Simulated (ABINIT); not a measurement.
## Quasiparticle gap of TlBr (Pm-3m) in ABINIT

Aim: the G0W0 gap of TlBr (Pm-3m) on PBE, step by step.

Program: ABINIT 10.8.3. Level of theory: PBE and many-body steps on it, plane waves. Results are calculated unless marked as measured.

## 1. Starting point

It takes space group Pm-3m (No. 221, cubic). Conventional cell: a = 3.980 Å, b = 3.980 Å, c = 3.980 Å, α = 90.00°, β = 90.00°, γ = 90.00°. Nearest to Tl lie 8 Br at 3.45 Å. Br has 8 Tl at 3.45 Å nearest. Farther neighbours and most contacts between anions are not listed.

Structure file:

```cif
data_structure
_symmetry_space_group_name_H-M 'P 1'
_symmetry_Int_Tables_number 1
_cell_length_a 3.9800
_cell_length_b 3.9800
_cell_length_c 3.9800
_cell_angle_alpha 90.000
_cell_angle_beta 90.000
_cell_angle_gamma 90.000
_cell_volume 63.04
loop_
_atom_site_label
_atom_site_type_symbol
_atom_site_fract_x
_atom_site_fract_y
_atom_site_fract_z
_atom_site_occupancy
Tl1 Tl 0.00000 0.00000 0.00000 1
Br2 Br 0.50000 0.50000 0.50000 1
```

The cell and positions come from the Crystallography Open Database and are kept as given unless a step says otherwise. Spin-orbit coupling is left out unless a step names it.

## 2. Ground state

This step: ABINIT 10.8.3; DFT, PBE, plane waves, norm-conserving pseudopotentials.

The ground-state density comes first.

Contents of run.abi:

```
acell 3*1.0 Angstrom
rprim 
  3.980000000000 0.000000000000 0.000000000000
  0.000000000000 3.980000000000 0.000000000000
  0.000000000000 0.000000000000 3.980000000000
ntypat 2
znucl 81 35
natom 2
typat 1 2
xred 
  0.000000000000 0.000000000000 0.000000000000
  0.500000000000 0.500000000000 0.500000000000
pp_dirpath "pseudos"
pseudos "Tl.upf, Br.upf"
ecut 34
ngkpt 6 6 6
nshiftk 1
shiftk 0 0 0
kptopt 1
chksymbreak 0
nband 24
occopt 1
tolvrs 1e-10
nstep 60
prtwf 0
optforces 0
optstress 0
indata_prefix "in"
outdata_prefix "out"
tmpdata_prefix "tmp"
```

Launch:

```console
$ OMP_NUM_THREADS=1 mpirun -n 4 abinit run.abi > log
```

Numbers of over 12 decimals in the logs are rounded to 6 here.

The log of the run:

```text
.Version 10.8.3 of ABINIT. v10.8.2 released Aug 2026.

 Symmetries : space group Pm -3 m (#221); Bravais cP (primitive cubic)
================================================================================
 Values of the parameters that define the memory need of the present run
     intxc =       0    ionmov =       0      iscf =       7    lmnmax =       7
     lnmax =       7     mgfft =      40  mpssoang =       4    mqgrid =    3001
     natom =       2  nloc_mem =       1    nspden =       1   nspinor =       1
    nsppol =       1      nsym =      48    n1xccc =    2501    ntypat =       2
    occopt =       1   xclevel =       2
-    mband =          24        mffmem =           1         mkmem =           5
       mpw =        4052          nfft =       64000          nkpt =          20
================================================================================
  Rough estimation (10% accuracy) of disk space for files :
================================================================================

--------------------------------------------------------------------------------
------------- Echo of variables that govern the present computation ------------
--------------------------------------------------------------------------------
 -outvars: echo values of preprocessed input variables --------
            acell      1.8897261259E+00  1.8897261259E+00  1.8897261259E+00 Bohr

      chksymbreak           0
             ecut      3.40000000E+01 Hartree
-          fftalg         312

              ixc     -101130
              kpt      0.00000000E+00  0.00000000E+00  0.00000000E+00
                       1.66666667E-01  0.00000000E+00  0.00000000E+00
                       3.33333333E-01  0.00000000E+00  0.00000000E+00
                       5.00000000E-01  0.00000000E+00  0.00000000E+00
                       1.66666667E-01  1.66666667E-01  0.00000000E+00
                       3.33333333E-01  1.66666667E-01  0.00000000E+00
                       5.00000000E-01  1.66666667E-01  0.00000000E+00
                       3.33333333E-01  3.33333333E-01  0.00000000E+00
                       5.00000000E-01  3.33333333E-01  0.00000000E+00
   [... 9 further rows ...]
                       5.00000000E-01  5.00000000E-01  3.33333333E-01
                       5.00000000E-01  5.00000000E-01  5.00000000E-01
         kptrlatt        6    0    0      0    6    0      0    0    6
          kptrlen      4.51266599E+01
P           mkmem           5
            natom           2
            nband          24
            ngfft          40      40      40
             nkpt          20
            nstep          60
             nsym          48
           ntypat           2
              occ      2.000000  2.000000  2.000000  2.000000  2.000000  2.000000
                       2.000000  2.000000  2.000000  2.000000  2.000000  2.000000
                       2.000000  2.000000  2.000000  2.000000  2.000000  2.000000
                       2.000000  0.000000  0.000000  0.000000  0.000000  0.000000
        optforces           0
        optstress           0
            prtwf           0
            rprim      3.9800000000E+00  0.0000000000E+00  0.0000000000E+00
[...]
spgroup         221

           tolvrs      1.00000000E-10

             xred      0.0000000000E+00  0.0000000000E+00  0.0000000000E+00
[...]
znucl       81.00000   35.00000

================================================================================

 chkinp: Checking input parameters for consistency.

================================================================================
== DATASET  1 ==================================================================
-   mpi_nproc: 4, omp_nthreads: 1 (-1 if OMP is not activated)

--- !DatasetInfo
iteration_state: {dtset: 1, }
dimensions: {natom: 2, nkpt: 20, mband: 24, nsppol: 1, nspinor: 1, nspden: 1, mpw: 4052, }
cutoff_energies: {ecut:  34.0, pawecutdg:  -1.0, }
electrons: {nelect:   3.80000000E+01, charge:   0.00000000E+00, occopt:   1.00000000E+00, tsmear:   1.00000000E-02, }

 Real(R)+Recip(G) space primitive vectors, cartesian coordinates (Bohr,Bohr^-1):
 R(1)=  7.5211100  0.0000000  0.0000000  G(1)=  0.1329591  0.0000000  0.0000000
 R(2)=  0.0000000  7.5211100  0.0000000  G(2)=  0.0000000  0.1329591  0.0000000
 R(3)=  0.0000000  0.0000000  7.5211100  G(3)=  0.0000000  0.0000000  0.1329591
 Unit cell volume ucvol=  4.2544735E+02 bohr^3
 Angles (23,13,12)=  9.00000000E+01  9.00000000E+01  9.00000000E+01 degrees

 getcut: wavevector=  0.0000  0.0000  0.0000  ngfft=  40  40  40
         ecut(hartree)=     34.000   => boxcut(ratio)=   2.02616

--- Pseudopotential description ------------------------------------------------
- Tl Generated using ONCVPSP code by D. R. Hamann
- 81.00000  21.00000  220201                  znucl, zion, pspdat
12 -101130 3 -1 2026                          pspcod,pspxc,lmax,lloc,mmax
     nproj     2     2     2     1
  pspatm : epsatm=   25.91746799
         --- l  ekb(1:nproj) -->
[...]
3    7.670230
 pspatm: atomic psp has been read  and splines computed

- Br Generated using ONCVPSP code by D. R. Hamann
- 35.00000  17.00000  171031                  znucl, zion, pspdat
12 -101130 2 -1 1098                          pspcod,pspxc,lmax,lloc,mmax
     nproj     2     2     2     0
  pspatm : epsatm=   32.00824270
         --- l  ekb(1:nproj) -->
[...]
2   -9.090900   -4.055053
 pspatm: atomic psp has been read  and splines computed

   2.20117701E+03                                ecore*ucvol(ha*bohr**3)
--------------------------------------------------------------------------------

_setup2: Arith. and geom. avg. npw (full set) are    4029.292    4029.272

================================================================================

--- !BeginCycle
iteration_state: {dtset: 1, }
solver: {iscf: 7, nstep: 60, nline: 4, wfoptalg: 0, }
tolerances: {tolvrs: 1.00E-10, }

     iter   Etot(hartree)      deltaE(h)  residm     vres2
 ETOT  1  -326.29565021150    -3.263E+02 2.630E-01 9.633E+01
 ETOT  2  -326.49110814109    -1.955E-01 1.140E-02 8.344E+00
 ETOT  3  -326.49341046283    -2.302E-03 1.004E-03 2.155E-01
 ETOT  4  -326.49345603919    -4.558E-05 1.602E-03 8.047E-02
 ETOT  5  -326.49346659537    -1.056E-05 3.218E-04 1.979E-03
 ETOT  6  -326.49346737206    -7.767E-07 5.520E-04 8.226E-05
 ETOT  7  -326.49346738454    -1.248E-08 1.319E-04 8.915E-07
 ETOT  8  -326.49346738470    -1.647E-10 4.111E-04 1.951E-08
 ETOT  9  -326.49346738471    -2.785E-12 1.088E-04 9.113E-10
 ETOT 10  -326.49346738471     1.478E-12 2.340E-04 1.681E-11

 At SCF step   10       vres2   =  1.68E-11 < tolvrs=  1.00E-10 =>converged.

--- !ResultsGS
iteration_state: {dtset: 1, }
comment   : Summary of ground state results
lattice_vectors:
- [  7.5211100,   0.0000000,   0.0000000, ]
- [  0.0000000,   7.5211100,   0.0000000, ]
- [  0.0000000,   0.0000000,   7.5211100, ]
lattice_lengths: [   7.52111,    7.52111,    7.52111, ]
lattice_angles: [ 90.000,  90.000,  90.000, ] # degrees, (23, 13, 12)
lattice_volume:   4.2544735E+02
convergence: {deltae:  1.478E-12, res2:  1.681E-11, residm:  2.340E-04, diffor:  0.000E+00, }
etotal    :  -3.26493467E+02
entropy   :   0.00000000E+00
fermie    :   1.40602578E-01
cartesian_stress_tensor: null
pressure_GPa: null
xred      :
- [  0.0000E+00,   0.0000E+00,   0.0000E+00, Tl]
- [  5.0000E-01,   5.0000E-01,   5.0000E-01, Br]
cartesian_forces: null
force_length_stats: {min: null, max: null, mean: null, }

 Integrated electronic density in atomic spheres:
 ------------------------------------------------
 Atom  Sphere_radius  Integrated_density
    1        2.00000         17.33463539
    2        2.00000         14.19170026
================================================================================

 ----iterations are completed or convergence reached----

 Mean square residual over all n,k,spin=   87.046E-08; max=  23.395E-05
 reduced coordinates (array xred) for    2 atoms
       0.000000000000      0.000000000000      0.000000000000
       0.500000000000      0.500000000000      0.500000000000
 rms dE/dt=  0.0000E+00; max dE/dt=  0.0000E+00; dE/dt below (all hartree)
    1       0.000000000000      0.000000000000      0.000000000000
    2       0.000000000000      0.000000000000      0.000000000000

 cartesian coordinates (angstrom) at end:
    1      0.000000     0.000000     0.000000
    2      1.990000     1.990000     1.990000
 length scales=  1.889726125908  1.889726125908  1.889726125908 bohr
              =  1.000000000000  1.000000000000  1.000000000000 angstroms
 prteigrs : about to open file out_EIG
 Fermi (or HOMO) energy (hartree) =   0.14060   Average Vxc (hartree)=  -0.34822
 Eigenvalues (hartree) for nkpt=  20  k points:
 kpt#   1, nband= 24, wtk=  0.00463, kpt=  0.0000  0.0000  0.0000 (reduced coord)
  -4.46988   -2.45276   -2.45276   -2.45276   -2.04517   -2.04517   -2.04517   -2.04516
  -2.04516   -0.36422   -0.23094   -0.23094   -0.22448   -0.22448   -0.22448   -0.03016
   0.09279    0.09279    0.09279    0.39857    0.39857    0.40627    0.40627    0.40627
 prteigrs : prtvol=0 or 1, do not print more k-points.

--- !EnergyTerms
iteration_state     : {dtset: 1, }
comment             : Components of total free energy in Hartree
kinetic             :  1.32442376936394E+02
hartree             :  9.21343225457680E+01
xc                  : -5.66693693132430E+01
Ewald energy        : -1.75759259554774E+02
psp_core            :  5.17379419602164E+00
local_psp           : -2.81665086809099E+02
non_local_psp       : -4.21502453857751E+01
total_energy        : -3.26493467384706E+02
total_energy_eV     : -8.88433984779484E+03
band_energy         : -4.66096688406463E+01

== END DATASET(S) ==============================================================
================================================================================

 -outvars: echo values of variables after computation  --------
           etotal     -3.2649346738E+02
            nband          24
             nkpt          20
          spgroup         221
 [... the other variables as echoed above ...]

 Calculation completed.
```

Wall time 19 s (4 MPI ranks of Intel Xeon Platinum 8488C (Sapphire Rapids), shared host); peak memory 0.34 GiB; 74 s of CPU time.

This step gave:

```
total energy               : -8884.3398 eV
gap                        : 1.863 eV
k of the valence top       : 0.5, 0, 0
k of the conduction bottom : 0.5, 0, 0
least direct gap           : 1.863 eV
```

The gap is direct, at (0.500, 0.000, 0.000).

(Part 1 of 3 ends here.)

[Paths, hosts, dates, memory and timing lines, banners, echoed tables and standing remarks are left out of the program output.]

[Logs are printed without paths, hosts, clocks, repeated set-up lines and the standing remarks that a program may print on its own settings, such as how far it seeks lower states.]

[Runs of the session that timed out or met a known fault of the program may be left out.]

[Hosts, paths, dates, database ids (printed as entryN), source tags and the programs' standing remarks are cut or masked in the printed files.]

[G0W0 gaps are taken among the corrected bands and points alone; a level outside them can change the order at an edge.]

[Where the unnamed code stands beside ABINIT at settings called matched, ABINIT's density can come from a denser mesh and the files from another edition; pairs whose starting gaps differed by over 0.03 eV were left out, so agreement reads better than it is.]
